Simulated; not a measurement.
## Mn_Al in AlH3 (R-3c): charge-transition levels

Wanted: the transition levels of a substitutional impurity in AlH3 (R-3c), from a cell of 64 host atoms with 1 Al taken out and 1 Mn put in.

Calculated with an electronic-structure code; place-levels on LDA runs: charge-transition levels and formation energies with image-charge correction and potential alignment at the atomic sites.

In doubt: warnings of the run leave room for a lower electronic state (in some of the runs), so energies may not be the lowest and differences between runs may mislead.

### 1. The structure

The cell holds 64 atoms: 15 Al, 48 H and 1 Mn. Cell: a = 9.236 Å, b = 9.236 Å, c = 9.236 Å, α = 55.4°, β = 55.4°, γ = 55.4°. It derives from AlH3 (space group R-3c). Nearest the centre at fractional (0.500, 0.500, 0.500): Mn58 at 0.00 Å, H56 at 1.71 Å, H13 at 1.71 Å, H23 at 1.71 Å, H28 at 1.71 Å, H38 at 1.71 Å, H43 at 1.71 Å, H27 at 3.04 Å.

Known beforehand: the electronic dielectric constant, (5.15, 5.15, 5.35), and the static one, (11.67, 11.67, 14.54), computed on the host (DFPT, LDA).

The cell's shortest repeat is 8.6 Å.

### 2. What was run first

Levels follow from differences of total energies between charge states, each relaxed by itself.

Each atom starts 0.05 Å or so off its site in a random direction: a symmetric start keeps its symmetry, and would miss off-centre moves and Jahn–Teller distortions. Forces are taken at the zone centre alone. The cell holds 2 electrons more than the neutral one, with a uniform background that keeps it neutral on the whole.

One of the inputs; charge, spin and start change from state to state.

Input file qm2.relax/input.yaml:

```yaml
crystal:
  lattice:
    - [4.29437445, 2.47935828, 7.79164247]
    - [-4.29437445, 2.47935828, 7.79164247]
    - [0.0, -4.95871645, 7.7916425]
  atoms:
    - { symbol: Al, position: [0.25, 0.25, 0.25] }
    - { symbol: Al, position: [0.0, 0.0, 0.0] }
[... 6 atom lines left out ...]
    - { symbol: Al, position: [0.25, 0.25, 0.75] }
[... 3 atom lines left out ...]
    - { symbol: H, position: [0.45360754, 0.29639246, 0.625] }
    - { symbol: H, position: [0.125, 0.45360754, 0.79639246] }
[... 2 atom lines left out ...]
    - { symbol: Al, position: [0.25, 0.75, 0.25] }
[... 3 atom lines left out ...]
    - { symbol: H, position: [0.45360754, 0.79639246, 0.125] }
[... 1 atom line left out ...]
    - { symbol: H, position: [0.29639246, 0.625, 0.45360754] }
[... 1 atom line left out ...]
    - { symbol: Al, position: [0.25, 0.75, 0.75] }
[... 1 atom line left out ...]
    - { symbol: H, position: [0.20360754, 0.875, 0.54639246] }
    - { symbol: H, position: [0.375, 0.54639246, 0.70360754] }
[... 4 atom lines left out ...]
    - { symbol: Al, position: [0.75, 0.25, 0.25] }
[... 4 atom lines left out ...]
    - { symbol: H, position: [0.625, 0.45360754, 0.29639246] }
    - { symbol: H, position: [0.79639246, 0.125, 0.45360754] }
    - { symbol: H, position: [0.54639246, 0.20360754, 0.375] }
    - { symbol: Al, position: [0.75, 0.25, 0.75] }
[... 1 atom line left out ...]
    - { symbol: H, position: [0.70360754, 0.375, 0.54639246] }
[... 4 atom lines left out ...]
    - { symbol: H, position: [0.54639246, 0.20360754, 0.875] }
    - { symbol: Al, position: [0.75, 0.75, 0.25] }
[... 2 atom lines left out ...]
    - { symbol: H, position: [0.875, 0.54639246, 0.20360754] }
[... 3 atom lines left out ...]
    - { symbol: H, position: [0.54639246, 0.70360754, 0.375] }
[... 1 atom line left out ...]
    - { symbol: Mn, position: [0.5, 0.5, 0.5] }
[... 5 atom lines left out ...]
    - { symbol: H, position: [0.54639246, 0.70360754, 0.875] }
  host:
    repeats: [2, 2, 2]
    atoms:
      - { symbol: Al, position: [0.5, 0.5, 0.5] }
      - { symbol: Al, position: [0.0, 0.0, 0.0] }
      # ... 6 more atoms of the perfect host
total_charge: -2
basis:
  ecutwfc: 420
  xc_grid: 2
hamiltonian:
  xc: lda
kpoints:
  mp_grid: { grid: [1, 1, 1] }
scf:
  occupations: { method: fixed }
  max_iter: 60
output:
  forces: true
  charged_corrections:
    epsilon: [5.15, 5.15, 5.35]
    static_epsilon: [11.67, 11.67, 14.54]
    defect_position: [0.5, 0.5, 0.5]
relax:
  f_tol: 0.02
  max_steps: 80
  random_displacement: { amplitude: 0.05, seed: 9400 }
checkpoint:
  write: "../qm2.relax.run"
  compress: false
  write_wavefunctions: true
  write_every: 100000
```

Launch:

```
> dft run input.yaml --threads 2 --pin off --max-ram 3768MiB --backend cpu --events-out ev --progress --plain --runs-dir out
```

The run of this state that the levels use, under LDA:

Input file qm2.point/input.yaml:

```yaml
crystal:
  checkpoint: "../qm2.relax.run"
  host: checkpoint
total_charge: -2
basis:
  ecutwfc: 420
  xc_grid: 2
hamiltonian:
  xc: lda
kpoints:
  mp_grid: { grid: [1, 1, 1] }
scf:
  occupations: { method: fermi_dirac, width: 0.01 }
  max_iter: 60
output:
  forces: true
  eigenvalues: true
  charged_corrections:
    epsilon: [5.15, 5.15, 5.35]
    static_epsilon: [11.67, 11.67, 14.54]
    defect_position: [0.5, 0.5, 0.5]
  eigenstates: { localisation: true }
  populations: true
checkpoint:
  write: "../qm2.point.run"
  compress: false
  write_wavefunctions: false
  write_every: 100000
```

Relaxations under LDA at the zone centre alone; times on 2 threads of Arm Neoverse V2, shared host:

| charge | moment (μB) | occupations | outcome | steps | largest displacement against the far atoms (Å) | time |
| --- | --- | --- | --- | --- | --- | --- |
| −2 | 0 | fixed | converged | 6 | 0.24 | 15 s |
| −2 | 4 | fixed | converged | 6 | 0.15 | 33 s |
| −2 | 2 | fixed | converged | 6 | 0.18 | 43 s |
| −1 | 1 | fixed | converged | 8 | 0.22 | 55 s |
| −1 | 5 | fixed | converged | 4 | 0.11 | 19 s |
| −1 | 3 | fixed | converged | 6 | 0.16 | 31 s |
| 0 | 0 | fixed | not converged | - | - | 8.2 s |
| 0 | 0 | fermi-dirac | converged | 5 | 0.14 | 18 s |
| 0 | 4 | fixed | not converged | - | - | 21 s |
| 0 | 4 | fermi-dirac | converged | 6 | 0.12 | 32 s |
| 0 | 2 | fixed | not converged | - | - | 22 s |
| 0 | 2 | fermi-dirac | converged | 5 | 0.14 | 33 s |
| +1 | 1 | fixed | not converged | 2 | - | 52 s |
| +1 | 1 | fermi-dirac | converged | 17 | 0.96 | 2.2 min |
| +1 | 3 | fixed | converged | 15 | 0.23 | 56 s |

Single points under LDA at the zone centre alone; times on 2 threads of Arm Neoverse V2, shared host:

| charge | moment (μB) | occupations | outcome | time |
| --- | --- | --- | --- | --- |
| −2 | 0 | fermi-dirac | converged | 4.3 s |
| −2 | 4 | fermi-dirac | converged | 19 s |
| −2 | 2 | fermi-dirac | converged | 19 s |
| −1 | 1 | fermi-dirac | converged | 18 s |
| −1 | 5 | fermi-dirac | converged | 18 s |
| −1 | 3 | fermi-dirac | converged | 17 s |
| 0 | 0 | fermi-dirac | converged | 7.2 s |
| 0 | 4 | fermi-dirac | converged | 18 s |
| 0 | 2 | fermi-dirac | converged | 19 s |
| +1 | 1 | fermi-dirac | converged | 17 s |
| +1 | 3 | fermi-dirac | converged | 17 s |

Distances (Å) from Mn58 to the nearest atoms after relaxation with LDA:

| charge | moment (μB) | 1. | 2. | 3. | 4. | 5. | 6. |
| --- | --- | --- | --- | --- | --- | --- | --- |
| −2 | 0 | H 1.63 | H 1.63 | H 1.63 | H 1.63 | H 1.63 | H 1.63 |
| −2 | 4 | H 1.66 | H 1.66 | H 1.66 | H 1.66 | H 1.79 | H 1.79 |
| −2 | 2 | H 1.63 | H 1.63 | H 1.63 | H 1.64 | H 1.64 | H 1.64 |
| −1 | 1 | H 1.62 | H 1.62 | H 1.63 | H 1.63 | H 1.64 | H 1.64 |
| −1 | 5 | H 1.80 | H 1.80 | H 1.80 | H 1.80 | H 1.80 | H 1.80 |
| −1 | 3 | H 1.66 | H 1.66 | H 1.67 | H 1.67 | H 1.80 | H 1.80 |
| 0 | 0 | H 1.63 | H 1.63 | H 1.63 | H 1.63 | H 1.63 | H 1.63 |
| 0 | 4 | H 1.65 | H 1.65 | H 1.73 | H 1.73 | H 1.76 | H 1.77 |
| 0 | 2 | H 1.64 | H 1.64 | H 1.64 | H 1.64 | H 1.64 | H 1.64 |
| +1 | 1 | H 1.56 | H 1.57 | H 1.57 | H 1.59 | H 1.60 | H 1.60 |
| +1 | 3 | H 1.63 | H 1.63 | H 1.64 | H 1.64 | H 1.64 | H 1.64 |

### 3. Levels against the band edges, LDA

A charged cell interacts with its images and the background, and its potential has another zero than the host's. place-levels removes the first by a point-charge model, screened by the static dielectric constant since the ions have relaxed around the charge, and the second by comparing potentials at atoms far from the defect.

The host is a run of the defect-free crystal in the same cutoffs, grids and k-points, so that basis and sampling errors cancel in part in the differences. The host is run in a cell of 8 atoms on a matching mesh. Its band edges are searched through the zone by a band path, so the gap is smaller than, or equal to, that on the mesh.

Input file levels.point.yaml:

```yaml
host:
  run: host.point.run
states: [qm2.point.run, qm2_M4.point.run, qm2_M2.point.run, qm1_M1.point.run, qm1_M5.point.run, qm1_M3.point.run, q0.point.run, q0_M4.point.run, q0_M2.point.run, qp1_M1.point.run, qp1_M3.point.run]
geometry_from:
  qm2.point.run: qm2.relax.run
  qm2_M4.point.run: qm2_M4.relax.run
  qm2_M2.point.run: qm2_M2.relax.run
  qm1_M1.point.run: qm1_M1.relax.run
  qm1_M5.point.run: qm1_M5.relax.run
  qm1_M3.point.run: qm1_M3.relax.run
  q0.point.run: q0.relax_smeared.run
  q0_M4.point.run: q0_M4.relax_smeared.run
  q0_M2.point.run: q0_M2.relax_smeared.run
  qp1_M1.point.run: qp1_M1.relax_smeared.run
  qp1_M3.point.run: qp1_M3.relax.run
  host.point.run: host.relax.run
```

Launch:

```
> dft place-levels levels.point.yaml -- --threads 2 --pin off --max-ram 3768MiB
```

Numbers of over 12 decimals in the logs are rounded to 6 here.

Log:

```text
[... repeated set-up lines and file paths are left out, and long positions are rounded to six places ...]
(+1/0) 1.361 eV above the valence edge, 0.898 eV under the conduction edge
(0/-1) 1.847 eV above the valence edge, 0.413 eV under the conduction edge
(-1/-2) 2.294 eV above the valence edge, in the conduction band
  edges by lda, gap 2.259 eV; the host is sampled to repeats of 8.59 Å
  the defect's cells are sampled to repeats of 8.59 Å, like sampling
  charge +1: -12285.8113 eV with its correction of +0.363 eV, at epsilon [11.67, 11.67, 14.54], aligned at sites: +0.1543 eV, mean over 9 atomic sites at or beyond 4.29 Å from the defect at [0.5000, 0.5000, 0.5000], with +0.000000 for the charge's moments and [...]
  charge 0: +0.000 eV for its dipole among its images, +0.000 omitted
  states[8] (q0_M2.point.run): levels filled in part (TS 0.014 eV): its energy is of no whole electron's
  charge -1: -12279.0791 eV with its correction of -0.022 eV, at epsilon [11.67, 11.67, 14.54], aligned at sites: +0.2313 eV, mean over 9 atomic sites at or beyond 4.29 Å from the defect at [0.5000, 0.5000, 0.5000], with +0.000000 for the charge's moments and [...]
  charge -2: -12275.0229 eV with its correction of +0.245 eV, at epsilon [11.67, 11.67, 14.54], aligned at sites: +0.2952 eV, mean over 9 atomic sites at or beyond 4.29 Å from the defect at [0.5000, 0.5000, 0.5000], with +0.000000 for the charge's moments and [...]
  charge +1: states[10] (qp1_M3.point.run) stands 0.377 eV higher, with a moment of 3.00 μB against 1.00
  charge 0: states[7] (q0_M4.point.run) stands 0.612 eV higher, with a moment of 4.00 μB against 2.00
  charge 0: states[6] (q0.point.run) stands 0.830 eV higher, with a moment of 0.00 μB against 2.00
  states[6] (q0.point.run): levels filled in part (TS 0.038 eV): its energy is of no whole electron's
  charge -1: states[5] (qm1_M3.point.run) stands 0.670 eV higher, with a moment of 3.00 μB against 1.00
  charge -1: states[4] (qm1_M5.point.run) stands 0.715 eV higher, with a moment of 5.00 μB against 1.00
  charge -2: states[2] (qm2_M2.point.run) stands 0.288 eV higher, with a moment of 2.00 μB against 0.00
  charge -2: states[1] (qm2_M4.point.run) stands 0.933 eV higher, with a moment of 4.00 μB against 0.00
  of states[9] (qp1_M1.point.run): how wide its charge is, is not read beside other atoms or cores, and a band state would take no correction. [...]
  of states[8] (q0_M2.point.run): its only k-point is the zone centre, where a defect's energies can be off by tenths of an eV or more: see "From the zone centre to a mesh" in the quickstart; stability_check_not_made
  of states[3] (qm1_M1.point.run): how wide its charge is, is not read beside other atoms or cores, and a band state would take no correction. [...]
  of states[0] (qm2.point.run): how wide its charge is, is not read beside other atoms or cores, and a band state would take no correction. [...]
  of states[10] (qp1_M3.point.run): how wide its charge is, is not read beside other atoms or cores, and a band state would take no correction. [...]
  of states[7] (q0_M4.point.run): its only k-point is the zone centre, where a defect's energies can be off by tenths of an eV or more: see "From the zone centre to a mesh" in the quickstart; [...]
  of states[6] (q0.point.run): its only k-point is the zone centre, where a defect's energies can be off by tenths of an eV or more: see "From the zone centre to a mesh" in the quickstart
  of states[5] (qm1_M3.point.run): how wide its charge is, is not read beside other atoms or cores, and a band state would take no correction. [...]
  of states[4] (qm1_M5.point.run): how wide its charge is, is not read beside other atoms or cores, and a band state would take no correction. [...]
  of states[2] (qm2_M2.point.run): how wide its charge is, is not read beside other atoms or cores, and a band state would take no correction. [...]
  of states[1] (qm2_M4.point.run): how wide its charge is, is not read beside other atoms or cores, and a band state would take no correction. [...]
```

Wall time 0.55 s (2 threads of Arm Neoverse V2, shared host).

Levels between the charges placed, in eV above the valence top:

|  | gap (eV) | (+1/0) | (0/−1) | (−1/−2) |
| --- | --- | --- | --- | --- |
| LDA | 2.26 | 1.36 | 1.85 | 2.29 |

Corrections by state:

| charge | moment (μB) | image terms and alignment (eV) | band filling (eV) | ε used | over the lowest of its charge, as the program ranks them, band filling apart (eV) |
| --- | --- | --- | --- | --- | --- |
| +1 | 1.0 | 0.363 | - | principal values (11.67, 11.67, 14.54) | 0.000 |
| 0 | 2.0 | 0.000 | - | - | 0.000 |
| −1 | 1.0 | -0.022 | - | principal values (11.67, 11.67, 14.54) | 0.000 |
| −2 | 0.0 | 0.245 | - | principal values (11.67, 11.67, 14.54) | 0.000 |
| +1 | 3.0 | 0.431 | - | principal values (11.67, 11.67, 14.54) | 0.377 |
| 0 | 4.0 | 0.000 | - | - | 0.612 |
| 0 | 0.0 | 0.000 | - | - | 0.830 |
| −1 | 3.0 | -0.030 | - | principal values (11.67, 11.67, 14.54) | 0.670 |
| −1 | 5.0 | -0.011 | - | principal values (11.67, 11.67, 14.54) | 0.715 |
| −2 | 2.0 | -0.037 | - | principal values (11.67, 11.67, 14.54) | 0.288 |
| −2 | 4.0 | -0.070 | - | principal values (11.67, 11.67, 14.54) | 0.933 |

From the program's caveats on the states, each cut to its opening words:

- charge +1 (1 μB), −1 (1 μB), −2, +1 (3 μB), −1 (3 μB), −1 (5 μB), −2 (2 μB), −2 (4 μB): how wide its charge is, is not read beside other atoms or cores, and a band state would take no correction
- charge +1 (1 μB), 0 (2 μB), −1 (1 μB), −2, +1 (3 μB), 0 (4 μB), 0, −1 (3 μB), −1 (5 μB), −2 (2 μB), −2 (4 μB): its only k-point is the zone centre, where a defect's energies can be off by tenths of an eV or more
- charge +1 (1 μB): its alignment with the host at atomic sites is doubtful: the mean over the far sites moves by -0.1205 eV from their farther parts to their nearer, more than [...]
- charge +1 (1 μB), 0 (2 μB), −1 (1 μB), +1 (3 μB), 0 (4 μB), −1 (3 μB), −1 (5 μB), −2 (2 μB), −2 (4 μB): flagged: stability check not made
- charge −1 (1 μB): its alignment with the host at atomic sites is doubtful: the mean over the far sites moves by -0.0621 eV from their farther parts to their nearer, more than [...]
- charge −2: its alignment with the host at atomic sites is doubtful: the mean over the far sites moves by -0.1350 eV from their farther parts to their nearer, more than [...]
- charge 0 (4 μB): its moments are held at its close (magnetization.spin_locking), by a field of 0.074 eV a Bohr magneton, and its energy and levels are of the state that this [...]
- charge −1 (5 μB), −2 (4 μB): its alignment with the host at atomic sites is doubtful: the bonds of the host's hydrogens, which are not read, differ in the charged cell from the host's by [...]
- charge −2 (2 μB): its alignment with the host at atomic sites is doubtful: the mean over the far sites moves by -0.0507 eV from their farther parts to their nearer, more than [...]
- charge −2 (2 μB): its moments are held at its close (magnetization.spin_locking), by a field of 0.226 eV a Bohr magneton, and its energy and levels are of the state that this [...]
- charge −2 (4 μB): its moments are held at its close (magnetization.spin_locking), by a field of 0.078 eV a Bohr magneton, and its energy and levels are of the state that this [...]

### 4. Summary of results

| Quantity | Value |
| --- | --- |
| gap of the host | 2.26 eV (LDA) |
| level (plus 1/0) | 1.36 eV above the valence top |
| level (0/minus 1) | 1.85 eV above the valence top |
| level (minus 1/minus 2) | 2.29 eV above the valence top, past the conduction bottom |
| lowest of the charges placed, just above the valence top (0.02 eV) | +1 |
| lowest of the charges placed, just below the conduction bottom (0.02 eV) | −1 |

In words: Of the charges placed (−2, −1, 0 and +1), the lowest changes at 1.36 eV (+1/0) and 1.85 eV (0/−1) above the valence top, in a gap of 2.26 eV. (−1/−2) lies 0.03 eV from a band edge, less than the doubt on such levels. Charges above +1 were not placed, so these runs say nothing of levels that involve them. States placed: +1 at 1 μB and 3 μB; 0 at 2 μB, 4 μB and 0 μB; −1 at 1 μB, 3 μB and 5 μB; −2 at 0 μB, 2 μB and 4 μB. Other spin states or structures, where not listed, weren't placed. At these k-points the host's energy lies 0.020 eV an atom over its dense-mesh value, so formation energies, which change the electron count of bands, can be off by tenths of an eV. The program doubts the alignment of potentials for at least one state, a sign that the cell is small. Keep in mind: sampling at the zone centre alone can move energies of charged and open-shell states by tenths of an eV or more in cells of this size; the images are only 8.6 Å apart; LDA makes the gap too small and tends to spread out bound carriers.

[Logs are printed without paths, hosts, clocks, repeated set-up lines and the standing remarks that a program may print on its own settings, such as how far it seeks lower states.]

[Hosts, paths, dates, database ids (printed as entryN), source tags and the programs' standing remarks are cut or masked in the printed files.]

[Where a table of states has a column of steps, it counts the stored structures, which are thinned; the runs took as many ionic steps or more.]

[A defect's name tells the site on which it was built; relaxed atoms can leave that site.]

[For some hosts the program warned that the k-mesh of the response run may be too coarse for force constants and the static dielectric constant; such warnings are not shown here.]
